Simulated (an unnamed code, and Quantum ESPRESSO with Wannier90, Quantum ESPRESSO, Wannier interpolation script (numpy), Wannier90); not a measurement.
# MoW: Hall conductivities by two programs

Aim: run one cell of MoW through two programs and see how far the Hall conductivities agree.

Method: PBE, plane waves, spinors with spin–orbit coupling; Wannier interpolation, in the unnamed code, and Quantum ESPRESSO with Wannier90.

Report form: the programs' logs are mostly left out.

### Step 1. Set-up

The structure is orthorhombic, space group Cmmm (No. 65). The conventional cell has a = 3.159 Å, b = 4.469 Å, c = 4.487 Å, α = 90.00°, β = 90.00°, γ = 90.00°. Nearest to Mo lie 4 Mo at 2.74 Å and 4 W at 2.74 Å. Nearest to W lie 4 W at 2.74 Å and 4 Mo at 2.74 Å. Farther neighbours are not listed.

The cell is taken from the Materials Project. The cell comes from a database of computed structures and need not be a phase that has been made.

### Step 2. The state with spin–orbit coupling, the unnamed code

A spin Hall current needs spin–orbit coupling here, so the states are spinors from the start. The run fixes the density and the energy scale for the windows of the Wannier step. A path through the zone is solved too, as a test for the model.

input.yaml

```yaml
crystal:
  lattice:
    - [1.5792827, -2.23429939, 0.0]
    - [1.5792827, 2.23429939, 0.0]
    - [0.0, 0.0, 4.48659404]
  atoms:
    - { symbol: Mo, position: [0.0, 0.0, 0.0] }
    - { symbol: W, position: [0.5, 0.5, 0.5] }
kpoints:
  mp_grid: { grid: [8, 8, 5] }
  band_path:
    path:
      - [0.0, 0.0, 0.0]
      - [-0.5, 0.5, 0.0]
      - [-0.3749041967, 0.6250958033, 0.0]
      - [0.3749041967, 0.3749041967, 0.0]
      - [0.0, 0.0, 0.0]
      - [0.0, 0.0, 0.5]
    npoints: 15
scf:
  occupations: { method: fermi_dirac, width: 0.05 }
  n_extra_bands: 26
  max_iter: 120
hamiltonian:
  xc: pbe
magnetization:
  noncollinear: true
  spin_orbit: true
output:
  write_bands: true
  eigenvalues: true
checkpoint:
  write: ck
```

Launch:

```console
> dft run input.yaml --threads 2 --pin off --max-ram 6144MiB --backend cpu --events-out ev --progress --plain --runs-dir out
```

Elapsed: 17 s, on 2 threads of Arm Neoverse V1, shared host; peak memory 0.51 GiB; 35 s of CPU time.

Read from the output:

* Fermi energy: 21.65 eV

The run, held to time reversal, converged; its Fermi energy lies at 21.65 eV on this program's zero.

### Step 3. Wannier functions

Hall sums need up to millions of k-points, far too many to solve directly. Wannier functions carry the Hamiltonian from a coarse mesh to any point. States in the frozen window are kept exactly on the mesh, and the wide outer window gives the s and p orbitals states to project on.

Trial orbitals: Mo 5s, Mo 5p, Mo 4d, W 6s, W 6p and W 5d (36 spinor functions). The windows are counted from the Fermi energy of the run before: outer to 39.5 eV above it, frozen to 3.0 eV.

input.yaml, the sections that differ from step 2:

```yaml
kpoints:
  mp_grid: { grid: [8, 8, 5] }
checkpoint:
  read: ck
output:
  wannier:
    kmesh: [5, 5, 3]
    projections:
      - { species: Mo, l: s, shell: 5 }
      - { species: Mo, l: p, shell: 5 }
      - { species: Mo, l: d, shell: 4 }
      - { species: W, l: s, shell: 6 }
      - { species: W, l: p, shell: 6 }
      - { species: W, l: d, shell: 5 }
    seedname: w
    disentanglement: { window: [12.99, 61.11], frozen_window: [12.99, 24.65] }
# crystal, scf, hamiltonian, magnetization: as in step 2
```

It took 44 s on 2 threads; peak memory 0.76 GiB; 84 s of CPU time.

The run wrote the overlaps, projections and energies for the next step.

### Step 4. Sums over the zone

The spin Berry curvature peaks sharply where spin–orbit coupling splits states near the Fermi energy, so the sum is repeated on finer meshes, and a temperature smooths the occupation step.

A script picks the subspace from the projections, lowers the spread by a short descent, and takes spin and orbital operators from the orthonormalised projections. Pairs of states closer than 0.02 eV are damped in the spin and orbital sums (the key broadening serves the optics alone). Meshes are rounded to multiples of the Wannier mesh, and the results are averaged over the point group, which imposes its zeros and equalities. The tops of the windows are set anew from the energies on the Wannier mesh. 

berry.in

```
seed = w
model = projections
fermi_energy = 21.64563
temperature = 300
threads = 2
electrons = 12
meshes = 20 20 12  40 40 24  60 60 36
reduce_mesh = true
outer_window = 12.99 58.61
frozen_window = 12.99 24.65
subspace_iterations = 15
spread_steps = 150
start = atomic
broadening = 0.05
bands_file = bands.tsv
path = 0 0 0  -0.5 0.5 0  -0.3749042 0.6250958 0  0.3749042 0.3749042 0  0 0 0  0 0 0.5
check_window = 1.5
```

Launch:

```console
> python berry.py berry.in
```

Elapsed: 79 s, on 2 threads; peak memory 0.42 GiB.

Counting electrons on the dense mesh moves the Fermi energy by +76 meV from the typed one; the mesh and smearing of the self-consistent run and the miss of the model all enter. All sums of the script use the moved value.

The model follows the run's bands within 1.5 eV of the Fermi energy to 38 meV r.m.s. and 149 meV at worst, inside the 50 and 400 meV that were set as limits.

On the meshes from coarse to fine the spin Hall component z:xy at 300 K reads -393, -463 and -469 (hbar/e) S/cm. The last step changes it by about 1 %.

T = 300 K, mesh [60, 60, 36]. Spin Hall conductivity against shift of the Fermi energy, zero at the neutral filling; values in (hbar/e) S/cm:

```
shift of the Fermi energy (eV)  z:xy   x:yz  y:zx
                         -1.50  -325   -474  -337
                         -1.40  -458   -474  -454
                         -1.35  -448   -494  -513
                         -1.25  -504   -550  -613
                         -1.20  -591   -596  -633
                         -1.10  -699   -659  -706
                         -1.00  -742   -695  -733
                         -0.95  -751   -701  -735
                         -0.85  -728   -698  -700
                         -0.75  -700   -687  -686
                         -0.70  -710   -701  -695
                         -0.60  -727   -714  -728
                         -0.55  -724   -712  -714
                         -0.45  -676   -659  -586
                         -0.35  -598   -644  -550
                         -0.30  -561   -630  -546
                         -0.20  -506   -602  -516
                         -0.10  -459   -587  -495
                         -0.05  -468   -566  -497
                          0.00  -469   -554  -488
                          0.05  -494   -549  -461
                          0.10  -544   -549  -428
                          0.20  -572   -546  -386
                          0.30  -603   -516  -379
                          0.35  -550   -497  -376
                          0.45  -456   -472  -396
                          0.55  -401   -422  -384
                          0.60  -387   -405  -381
                          0.70  -351   -376  -378
                          0.75  -343   -364  -376
                          0.85  -341   -361  -372
                          0.95  -324   -350  -378
                          1.00  -344   -348  -374
                          1.10  -343   -354  -371
                          1.20  -319   -332  -339
                          1.25  -304   -311  -313
                          1.35  -261   -250  -249
                          1.40  -251   -188  -210
                          1.50  -114  -13.2  -178
```

### Step 5. SCF on spinors, Quantum ESPRESSO

The second program starts from the same cell.

scf.in

```
&control
  calculation = 'scf', prefix = 'w', outdir = './tmp', pseudo_dir = './pseudo'
/
&system
  ibrav = 0, nat = 2, ntyp = 2
  ecutwfc = 68
  occupations = 'smearing', smearing = 'fd', degauss = 0.003675
  nbnd = 55
  noncolin = .true., lspinorb = .true.
/
&electrons
  conv_thr = 1e-09, mixing_beta = 0.4, mixing_mode = 'plain', electron_maxstep = 100
/
CELL_PARAMETERS angstrom
 1.57928270 -2.23429939 0.00000000
 1.57928270 2.23429939 0.00000000
 0.00000000 0.00000000 4.48659404
ATOMIC_SPECIES
 Mo 1.0 Mo.upf
 W 1.0 W.upf
ATOMIC_POSITIONS crystal
 Mo 0.00000000 0.00000000 0.00000000
 W 0.50000000 0.50000000 0.50000000
K_POINTS automatic
 8 8 5 0 0 0
```

Launch:

```console
> OMP_NUM_THREADS=1 mpirun -n 2 pw.x -nk 2 -in scf.in > scf.out
```

This step gave:

```yaml
fermi_energy: 21.74 eV
```

The run, held to time reversal, converged; its Fermi energy lies at 21.74 eV on this program's zero.

### Step 6. Non-self-consistent run

This interface needs every point of a uniform mesh, without symmetry, and many empty states for the outer window.

nscf.in

```
&control
  calculation = 'nscf', prefix = 'w', outdir = './tmp', pseudo_dir = './pseudo', verbosity = 'low'
/
&system
  ibrav = 0, nat = 2, ntyp = 2
  ecutwfc = 68
  occupations = 'smearing', smearing = 'fd', degauss = 0.003675
  nbnd = 90
  noncolin = .true., lspinorb = .true.
  nosym = .true., noinv = .true.
/
&electrons
  conv_thr = 1e-09, mixing_beta = 0.4, mixing_mode = 'plain', electron_maxstep = 100, diago_full_acc = .true.
/
CELL_PARAMETERS angstrom
 1.57928270 -2.23429939 0.00000000
 1.57928270 2.23429939 0.00000000
 0.00000000 0.00000000 4.48659404
ATOMIC_SPECIES
 Mo 1.0 Mo.upf
 W 1.0 W.upf
ATOMIC_POSITIONS crystal
 Mo 0.00000000 0.00000000 0.00000000
 W 0.50000000 0.50000000 0.50000000
K_POINTS crystal
75
 0.0000000000 0.0000000000 0.0000000000 0.01333333
 0.0000000000 0.0000000000 0.3333333333 0.01333333
 0.0000000000 0.0000000000 0.6666666667 0.01333333
 ... (the rest of the uniform mesh)
```

Launch:

```console
> OMP_NUM_THREADS=1 mpirun -n 2 pw.x -nk 2 -in nscf.in > nscf.out
```

### Step 7. The interface to Wannier90

Overlaps between neighbouring points give spreads and the position operator; the spin matrices serve the spin current.

pw2wan.in

```
&inputpp
  outdir = './tmp', prefix = 'w', seedname = 'w'
  write_mmn = .true., write_amn = .true., write_spn = .true., spn_formatted = .true.
/
```

Launch:

```console
> OMP_NUM_THREADS=1 mpirun -n 2 pw2wannier90.x -in pw2wan.in > pw2wannier90.out
```

### Step 8. Wannier90

The subspace is chosen for smoothness across the zone with the frozen states kept; with no localisation steps the functions are the projections of the trial orbitals on that subspace.

w.win

```
num_wann = 36
num_bands = 74
exclude_bands = 1-16
dis_win_max = 63.23
dis_froz_max = 24.74
dis_num_iter = 100
dis_conv_tol = 1e-7
dis_mix_ratio = 0.8
num_iter = 0
conv_tol = 1e-6
conv_window = 4
num_print_cycles = 50
guiding_centres = true
spinors = true
spn_formatted = true
write_u_matrices = true
begin projections
f=0.000000,0.000000,0.000000:s;p;d
f=0.500000,0.500000,0.500000:s;p;d
end projections
begin unit_cell_cart
ang
 1.57928270 -2.23429939 0.00000000
 1.57928270 2.23429939 0.00000000
 0.00000000 0.00000000 4.48659404
end unit_cell_cart
begin atoms_frac
Mo 0.00000000 0.00000000 0.00000000
W 0.50000000 0.50000000 0.50000000
end atoms_frac
mp_grid = 5 5 3
begin kpoints
 0.0000000000 0.0000000000 0.0000000000
 0.0000000000 0.0000000000 0.3333333333
 0.0000000000 0.0000000000 0.6666666667
 ... (the rest of the uniform mesh)
end kpoints
```

Launch:

```console
> OMP_NUM_THREADS=1 mpirun -n 2 wannier90.x w > wannier90.out
```

Wannier90's subspace iteration was stopped at its cap, which is common practice; the check of the interpolation is the first test of the model.

Numbers from this step:

```
gauge-invariant spread : 32.58 Å²
diagonal spread        : 0.003123 Å²
off-diagonal spread    : 22.49 Å²
total spread           : 55.07 Å²
```

Interpolated by postw90 (geninterp) along a path through the zone, the model misses the run's bands near the Fermi energy by 42 meV r.m.s. (192 meV at most).

### Step 9. Interpolation on dense meshes

The same sums are made on Wannier90's model.

A script takes Wannier90's subspace and gauge as they are, with no iterations of its own, and reads the exact spin matrices. Pairs of states closer than 0.02 eV are damped in the spin and orbital sums (the key broadening serves the optics alone). Meshes are rounded to multiples of the Wannier mesh, and the results are averaged over the point group, which imposes its zeros and equalities. The key l_leaves_out drops the listed p shells from the orbital operator. 

berry.in

```
seed = w
model = wannier90
reduce_mesh = true
fermi_energy = 21.74364
temperature = 300
threads = 2
electrons = 12
meshes = 20 20 12  40 40 24  60 60 36
outer_window = 13.03 63.23
frozen_window = 13.03 24.74
l_leaves_out = 2 5  # p shells of the metals
broadening = 0.2
```

Launch:

```console
> python berry.py berry.in
```

Run time: 58 s. Hardware: 2 threads; peak memory 0.4 GiB; 1.9 min of CPU time.

Counting electrons on the dense mesh moves the Fermi energy by +101 meV from the typed one; the mesh and smearing of the self-consistent run and the miss of the model all enter. All sums of the script use the moved value.

The model follows the run's bands within 1.5 eV of the Fermi energy to 42 meV r.m.s. and 192 meV at worst, inside the 50 and 400 meV that were set as limits.

On the meshes from coarse to fine the spin Hall component z:xy at 300 K reads -452, -504 and -491 (hbar/e) S/cm. The last step changes it by about 3 %.

### Step 10. Side by side

Potentials: PAW in the unnamed code, norm-conserving in Quantum ESPRESSO. Cutoffs 420 and 925.2 eV, self-consistent meshes 8×8×5 and 8×8×5, smearing 0.05 and 0.05 eV.

```
                                              quantity  unnamed  Quantum ESPRESSO
                spin Hall conductivity ((hbar/e) S/cm)     -469              -491
miss along the path near the Fermi energy, r.m.s. (eV)  0.03765            0.0422
```

The runs together, line x:yz. Table of spin Hall conductivity, x:yz by shift of the Fermi energy, zero at the neutral filling; values in (hbar/e) S/cm:

```csv
shift of the Fermi energy (eV),unnamed code,Quantum ESPRESSO
-1.50,-474,-460
-1.40,-474,-487
-1.30,-512,-525
-1.20,-596,-591
-1.10,-659,-650
-1.00,-695,-677
-0.90,-701,-674
-0.80,-693,-652
-0.65,-712,-666
-0.55,-712,-706
-0.45,-659,-659
-0.35,-644,-642
-0.25,-620,-619
-0.15,-594,-595
-0.05,-566,-563
0.00,-554,-560
0.05,-549,-556
0.15,-551,-558
0.25,-533,-563
0.35,-497,-538
0.45,-472,-505
0.55,-422,-456
0.65,-387,-418
0.80,-359,-390
0.90,-354,-378
1.00,-348,-378
1.10,-354,-378
1.20,-332,-333
1.30,-286,-273
1.40,-188,-135
1.50,-13.2,-9.2
```

### Step 11. A check by hand

The volume an atom is 15.83 Å³, and its cube root, d = 2.51 Å, serves as a length scale. One conductance quantum over that length gives (e²/h)/d = 3.874×10⁻⁵ S / 2.51×10⁻⁸ cm = 1543 S/cm. The computed -491 (ħ/e) × S/cm is -0.32 of that. For a sample with a resistivity of 50 μΩ cm (σ = 2×10⁴ S/cm, a value assumed for the example) the spin Hall angle, θ = (2e/ħ) σ_s/σ, would be 2 × -491/20000 = -4.9 %; authors who leave out the factor 2 quote half of that.

### Step 12. Outcome

* spin Hall conductivity, the unnamed code: -469 (hbar/e) S/cm
* spin Hall conductivity, Quantum ESPRESSO: -491 (hbar/e) S/cm

**Reading.** The spin Hall conductivities, -469 and -491, differ by 4.5 % of the larger. Along the transition series the intrinsic spin Hall conductivity tends to be negative up to about seven s and d electrons an atom and positive beyond, following the sign of L·S. This crystal has 6, and its sign follows the trend. Over the scan the two curves (x:yz) lie furthest apart at a shift of 1.40 eV (-188 against -135), which is 7.4 % of the larger curve's peak. Both models are summed by one script on like meshes, so this tests the states and the Wannier functions, not the sum. The spin operators differ too: projected for the unnamed code, exact for Quantum ESPRESSO. postw90, at 0 K, on coarse meshes and at the typed Fermi energy (-101 meV from the one used above), gives a spin Hall component z:xy of -540 on 15×15×9; sums at 0 K on such meshes scatter, so these are rough checks. Only the intrinsic part is computed; wherever there are carriers, scattering adds side-jump and skew parts of either sign. The cell comes from a database of computed structures and need not be a phase that has been made.

[Logs and program files are shortened in this print: banners, set-up blocks, solver, clock and traceback lines can be left out without a mark of their own.]

[Logs are printed without paths, hosts, clocks, repeated set-up lines and the standing remarks that a program may print on its own settings, such as how far it seeks lower states.]

[Hosts, paths, dates, database ids (printed as entryN), source tags and the programs' standing remarks are cut or masked in the printed files.]

[Where a cell is said to come from a database of computed structures, the database is the Materials Project.]

[Lattice constants of own cells that a recipe calls measured were typed without a cited source.]

[This study's Quantum ESPRESSO runs used version 7.5.]
